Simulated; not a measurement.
# Sc_Si (+1) in a 54-atom cell of SiC (F-43m), part 2 of 2

Aim: the structure, spin and electronic states of Sc_Si in SiC (F-43m) with charge +1. The model is a cell of 54 host atoms with 1 Si taken out and 1 Sc put in.

Plane-wave PAW DFT, r2SCAN; relaxation and single points of a defect supercell at fixed charge in a uniform background.

So far: Set-up; Relaxing the atoms, r2SCAN.

### Step 3. Single point on the relaxed structure

Level of this step: plane-wave PAW DFT, r2SCAN; single point of a charged defect supercell on the structure relaxed with r2SCAN; PAW set soft_1.

This run also reports how far each state near the gap is spread, and the spin density at the nuclei.

Contents of qp1_M2.point/input.yaml:

```yaml
crystal:
  checkpoint: "../qp1_M2.relax.run"
  host: checkpoint
total_charge: 1
basis:
  ecutwfc: 500
  xc_grid: 2
hamiltonian:
  xc: r2scan
  pseudopotentials: { kind: paw, paw: { folder: soft_1 } }
kpoints:
  mp_grid: { grid: [2, 2, 2], shift: [0.5, 0.5, 0.5] }
magnetization:
  spin_polarized: true
  initial_magnetization: 2
  spin_locking: { lock_magnetization: hard }
scf:
  occupations: { method: fixed }
  max_iter: 80
output:
  forces: true
  eigenvalues: true
  charged_corrections:
    epsilon: 7.06
    static_epsilon: 10.43
    defect_position: [0.333333, 0.666667, 0.666667]
  eigenstates: { localisation: true }
  populations: true
  efg: {}
checkpoint:
  read: "../qp1_M2.relax.run"
  write: "../qp1_M2.point.run"
  compress: false
  write_wavefunctions: false
  write_every: 100000
```

Started as:

```console
dft run input.yaml --threads 4 --pin off --max-ram 7536MiB --backend cpu --events-out ev --progress --plain --runs-dir out
```

Numbers of over 12 decimals in the logs are rounded to 6 here.

The program printed:

```text
[...]
crystal.checkpoint: the structure is that of <dir>, a `relax` run, at its step 8: its result, under r2scan at a charge of 1 e; 54 atoms read, 0 with a starting moment; crystal.structure_sha256 for this input is
[...]
Crystal: 54 atoms, lattice volume = 558.142 Å³
Basis set: ecut = 500 eV, 14163 PW (Γ), exchange–correlation on 144×144×144 points (8 copies of the dense FFT grid, shifted against one another)
Bands: 166, of which v1, the nominal top of the filled ones, is band 111 counted from 1 (110 counted from 0)
Symmetry: 1 space group operations
[...]
k-points: 4 of 8 (time reversal used)
[...]
Stability of the state it starts from, as read at its close in the collinear treatment: not read, because the mixer in use, unlike msr1, does not test its closes by its own steps (another_mixer); its run was given moments
Starting moments: Σ|m| = 2 μB on 54 of 54 sites; this step starts from the density that it was given
[...]
SCF iter   1: F=—  HF=-25574.083570 eV  |F-HF|=—  |Δ(HF+E_count)|=         —  Δρ=7.87e-7 (↑7.14e-7 ↓7.87e-7)  dr2=1.25e-8  dr2_τ=6.70e-11  dr2_m=3.86e-11  M=2.000 μB ∫|m|=2.222 μB  β_m=1.20  ethr=1.78e-11  ⟨swp⟩=3.0  Hψ=3116  notcnv=0
[...]
SCF iter   2: F=-25574.083570 eV  HF=-25574.083570 eV  |F-HF|=2.03e-9  |Δ(HF+E_count)|=   1.25e-9  Δρ=5.38e-7 (↑5.38e-7 ↓5.19e-7)  dr2=4.56e-9  dr2_τ=3.86e-11  dr2_m=2.05e-11  M=2.000 μB ∫|m|=2.222 μB  ethr=5.63e-12  ⟨swp⟩=2.8  Hψ=2343  notcnv=0
SCF 1 converged in 2 iterations: F = -25574.083570 eV  dr2 = 4.56e-9
[...]
this state was not tested for a lower state beside it, because the mixer in use, unlike msr1, does not test its closes by its own steps (another_mixer; see scf.mixing.algorithm and scf.lower_state_search)
SCF converged after 2 iterations
Magnetization: 2.0000 μB (112.0000 up, 110.0000 down)
Absolute magnetization: 2.2266 μB (∫|ρ↑−ρ↓|, with the PAW one-centre terms)
[...]
Per-site moments (μB) at R_I (Å): [(-0.000252383, 0.777507), (0.00607402, 0.776285), (-0.000223431, 0.777525), [... 51 left out ...]
Free energy (F): -25574.083570 eV
[...]
Internal energy: -25574.083570 eV  (E = F + TS)
E sigma→0 (E₀):  -25574.083570 eV
Fermi energy:    9.474067 (↑ 9.363627, ↓ 9.474067) eV
[...]
--- Forces (eV/Å), atoms counted from 1 ---
  atom   1  Si     0.00150618    -0.00223624    -0.00088658
  atom   2  C      0.00091674     0.00168410    -0.00070107
  [... 15 atoms left out ...]
  atom  18  C      0.00617775    -0.00122867    -0.00009597
  [... 2 atoms left out ...]
  atom  21  Si     0.00510984    -0.00454267     0.00130904
  [... 1 atom left out ...]
  atom  23  Si     0.00473781    -0.00021001     0.00214739
  [... 6 atoms left out ...]
  atom  30  C     -0.00405588     0.01019051    -0.00026876
  atom  31  Si     0.00013279    -0.00013205    -0.00293579
  [... 2 atoms left out ...]
  atom  34  C     -0.00485918    -0.00470501     0.01049563
  atom  35  Sc     0.00999876     0.00651185     0.00924520
  atom  36  C     -0.01057579    -0.00851396    -0.00848661
  [... 14 atoms left out ...]
  atom  51  Si    -0.00377855     0.00363606     0.00236655
  [... 1 atom left out ...]
  atom  53  Si    -0.00062751     0.00393354     0.00253125
  [... 1 atom left out ...]
  max |Σ_I F_I| component: 4.94e-3 eV/Å
--- PAW observables at the nuclei: V_zz in 10²¹ V/m², potentials from the cell's mean, atoms counted from 1 ---
  [... 34 lines on atoms farther from the defect left out ...]
  atom  18  C  V_zz =    +0.737698   η = 0.0238   by run symmetry: allowed
            electrostatic potential = -418.805084 V   contact ρ = 866.608300 e/Å³   contact ρ_s (e/Å³): all electrons +0.206872, valence +0.435465
  [... 4 lines on atoms farther from the defect left out ...]
  atom  21  Si V_zz =    -1.014232   η = 0.8593   by run symmetry: allowed
[...]
atom  23  Si V_zz =    -0.901725   η = 0.5742   by run symmetry: allowed
[...]
atom  30  C  V_zz =    +0.729306   η = 0.0233   by run symmetry: allowed
[...]
atom  31  Si V_zz =    -0.877139   η = 0.4658   by run symmetry: allowed
[...]
atom  34  C  V_zz =    +0.471322   η = 0.0537   by run symmetry: allowed
[...]
atom  35  Sc V_zz =    -0.485350   η = 0.1130   by run symmetry: allowed
[...]
atom  36  C  V_zz =    +0.021030   η = 0.3112   by run symmetry: allowed
[...]
atom  51  Si V_zz =    -1.013809   η = 0.8643   by run symmetry: allowed
[...]
atom  53  Si V_zz =    -0.902287   η = 0.5749   by run symmetry: allowed
[...]
--- Charged-cell corrections in eV (Makov–Payne, q = +1.000 e, ε = 7.060 of the electrons, 10.430 with the ions) ---
[...]
E_corr1          = +0.357746  (monopole, q²α_M/2εL)
  F Makov-Payne    = n/a  (the rows are of the electrons' constant alone; dft place-levels tells what screens the charge)
[...]
--- Band table (eV; the first three rows and the last of 8) ---
[...]
[... further k-points left out ...]
--- Löwdin populations: 54 sites ---
  site symbol       q [e]    m [muB]
     0     Si      2.9344    -0.0013
     1      C      4.9581     0.0101
  [... 15 atoms left out ...]
    17      C      4.8982     0.3193
  [... 2 atoms left out ...]
    20     Si      2.9375    -0.0110
  [... 1 atom left out ...]
    22     Si      2.9363    -0.0087
  [... 6 atoms left out ...]
    29      C      4.8985     0.3182
    30     Si      2.9366    -0.0087
  [... 2 atoms left out ...]
    33      C      4.9100     0.2823
    34     Sc      9.9847     0.3037
    35      C      4.9294     0.2192
  [... 14 atoms left out ...]
    50     Si      2.9375    -0.0110
  [... 1 atom left out ...]
    52     Si      2.9364    -0.0087
  [... 1 atom left out ...]
  spilling = 0.009652 (of n_electrons = 222.000000)
```

Elapsed: 44 s, on 4 threads of Arm Neoverse V2, shared host; peak memory 2.8 GiB; 2.7 min of CPU time.

From eigenstates.tsv, first k-point; energies on the run's zero. The participation number counts the atoms that a state is spread over, of 54; bands count from 0.

```
spin  band  energy (eV)  occupation  participation  largest share on  share
down   104        8.699        1.00           36.0               C42   0.05
down   105        8.813        1.00           35.7               C12   0.07
down   106        8.814        1.00           35.8               C28   0.06
down   107        9.286        1.00           34.5               C10   0.06
down   108        9.292        1.00           34.6               C10   0.06
down   109        9.474        1.00            7.0               C36   0.32
down   110        9.765        0.00           10.1               C34   0.23
down   111        9.800        0.00            9.3               C18   0.19
down   112       12.350        0.00           42.8              Sc35   0.07
down   113       12.447        0.00           46.2              Sc35   0.06
down   114       12.449        0.00           46.4              Sc35   0.06
  up   106        8.715        1.00           31.0               C12   0.09
  up   107        8.973        1.00           11.3               C36   0.24
  up   108        9.000        1.00           21.2               C30   0.11
  up   109        9.005        1.00           19.6               C34   0.16
  up   110        9.363        1.00           39.4               C44   0.04
  up   111        9.364        1.00           39.3               C32   0.04
  up   112       12.276        0.00           38.1              Sc35   0.09
  up   113       12.388        0.00           40.1              Sc35   0.09
  up   114       12.392        0.00           40.5              Sc35   0.09
  up   115       12.873        0.00           11.9              Sc35   0.27
  up   116       12.877        0.00           12.0              Sc35   0.27
```

Under r2SCAN at the first k-point of a 2×2×2 shifted mesh, the highest filled state is spin down, spread over 7 of 54 atoms, and the lowest empty one, 0.29 eV above it, is spin down, spread over 10 of 54 atoms.

Löwdin populations of the atoms near the centre, and their excess over far atoms of the same element, which can also hold differences between inequivalent host sites (the log counts sites from 0):

```
atom  distance from the centre (Å)  electrons  excess
Sc35                          0.03      9.985       -
 C36                          2.09      4.929  -0.017
 C34                          2.11      4.910  -0.036
 C30                          2.13      4.898  -0.048
 C18                          2.13      4.898  -0.048
Si53                          3.10      2.936   0.005
Si23                          3.10      2.936   0.005
Si51                          3.10      2.938   0.006
```

The largest moments in the atoms' spheres: C18 0.19, C30 0.19, Sc35 0.19, C34 0.17, C36 0.13, C42 0.07 μB.

Isotropic hyperfine couplings from the contact spin densities (Fermi contact term with core polarisation, no dipolar part), the largest:

```
atom  isotope  distance from the centre (Å)  contact spin density (e/Å³)  A (MHz)
 C18      13C                          2.13                        0.207     17.2
 C30      13C                          2.13                        0.206     17.1
 C34      13C                          2.11                        0.173     14.4
Si17     29Si                          3.11                       -0.152     10.0
Si29     29Si                          3.11                       -0.152     10.0
 C36      13C                          2.09                        0.118      9.8
Si13     29Si                          3.12                       -0.139      9.1
Si25     29Si                          3.11                       -0.139      9.1
Si33     29Si                          3.11                       -0.138      9.1
 Si5     29Si                          3.11                       -0.137      9.0
```

From the caveats of place-levels on the r2SCAN run of this state at a 2×2×2 shifted mesh, each cut to its opening words:

- charge +1 (2 μB): its alignment with the host at atomic sites is doubtful: the mean over the far sites moves by -0.0964 eV from their farther parts to their nearer, more than [...]
- charge +1 (2 μB): flagged: stability check not made

### Step 4. What came out

| Quantity | Value |
| --- | --- |
| charge | +1 |
| total moment | 2.00 μB, locked in the input |
| energy gained in the first finished relaxation of this state as set up | 4.12 eV, from the randomly displaced start |
| largest displacement from the ideal sites | 0.25 Å |
| neighbours of Sc35 | C 2.11, C 2.12, C 2.12, C 2.12, Si 3.09, Si 3.09, Si 3.09, Si 3.11, Si 3.11, Si 3.11, Si 3.11, Si 3.11, Si 3.11, Si 3.12 Å |
| move of Sc35 off its site | 0.03 Å |
| highest filled state at the first k-point | spin down, spread over 7 of 54 atoms |
| lowest empty state at the first k-point | 0.29 eV above it, spin down, spread over 10 of 54 atoms |
| largest moment in an atom's sphere | 0.19 μB on C18; 2 others come within a tenth of that |
| largest contact hyperfine coupling | 17.2 MHz (13C, C18) |

In words: At charge +1 the cell relaxes by 4.12 eV from its start (a figure that depends in part on that start) in its first finished relaxation; after the last one (r2SCAN) atoms stand up to 0.25 Å from the ideal sites; at the first k-point the highest filled state is spread over 7 of 54 atoms and the lowest empty one lies 0.29 eV above it. place-levels (r2SCAN) holds charge +1 at 2 μB (lowest) and 0 μB (0.15 eV over the lowest), and puts (+1/0) at -0.02 eV above the valence top, with a gap of 1.71 eV. The energy fell by 4.119 eV from the randomly displaced start; against the sites as typed, C18 ends farthest off, by 0.25 Å, once the mean shift is taken out. Against a neutral run at the same places, place-levels reads the difference in charge as narrow (1.29 Å where it is widest against the cell, wide from 1.31 Å); the carrier so read can be that of either run. Keep in mind: r2SCAN makes the gap too small and tends to spread out bound carriers.

[Logs are printed without paths, hosts, clocks, repeated set-up lines and the standing remarks that a program may print on its own settings, such as how far it seeks lower states.]

[Hosts, paths, dates, database ids (printed as entryN), source tags and the programs' standing remarks are cut or masked in the printed files.]

[A defect's name tells the site on which it was built; relaxed atoms can leave that site.]

[For some hosts the program warned that the k-mesh of the response run may be too coarse for force constants and the static dielectric constant; such warnings are not shown here.]
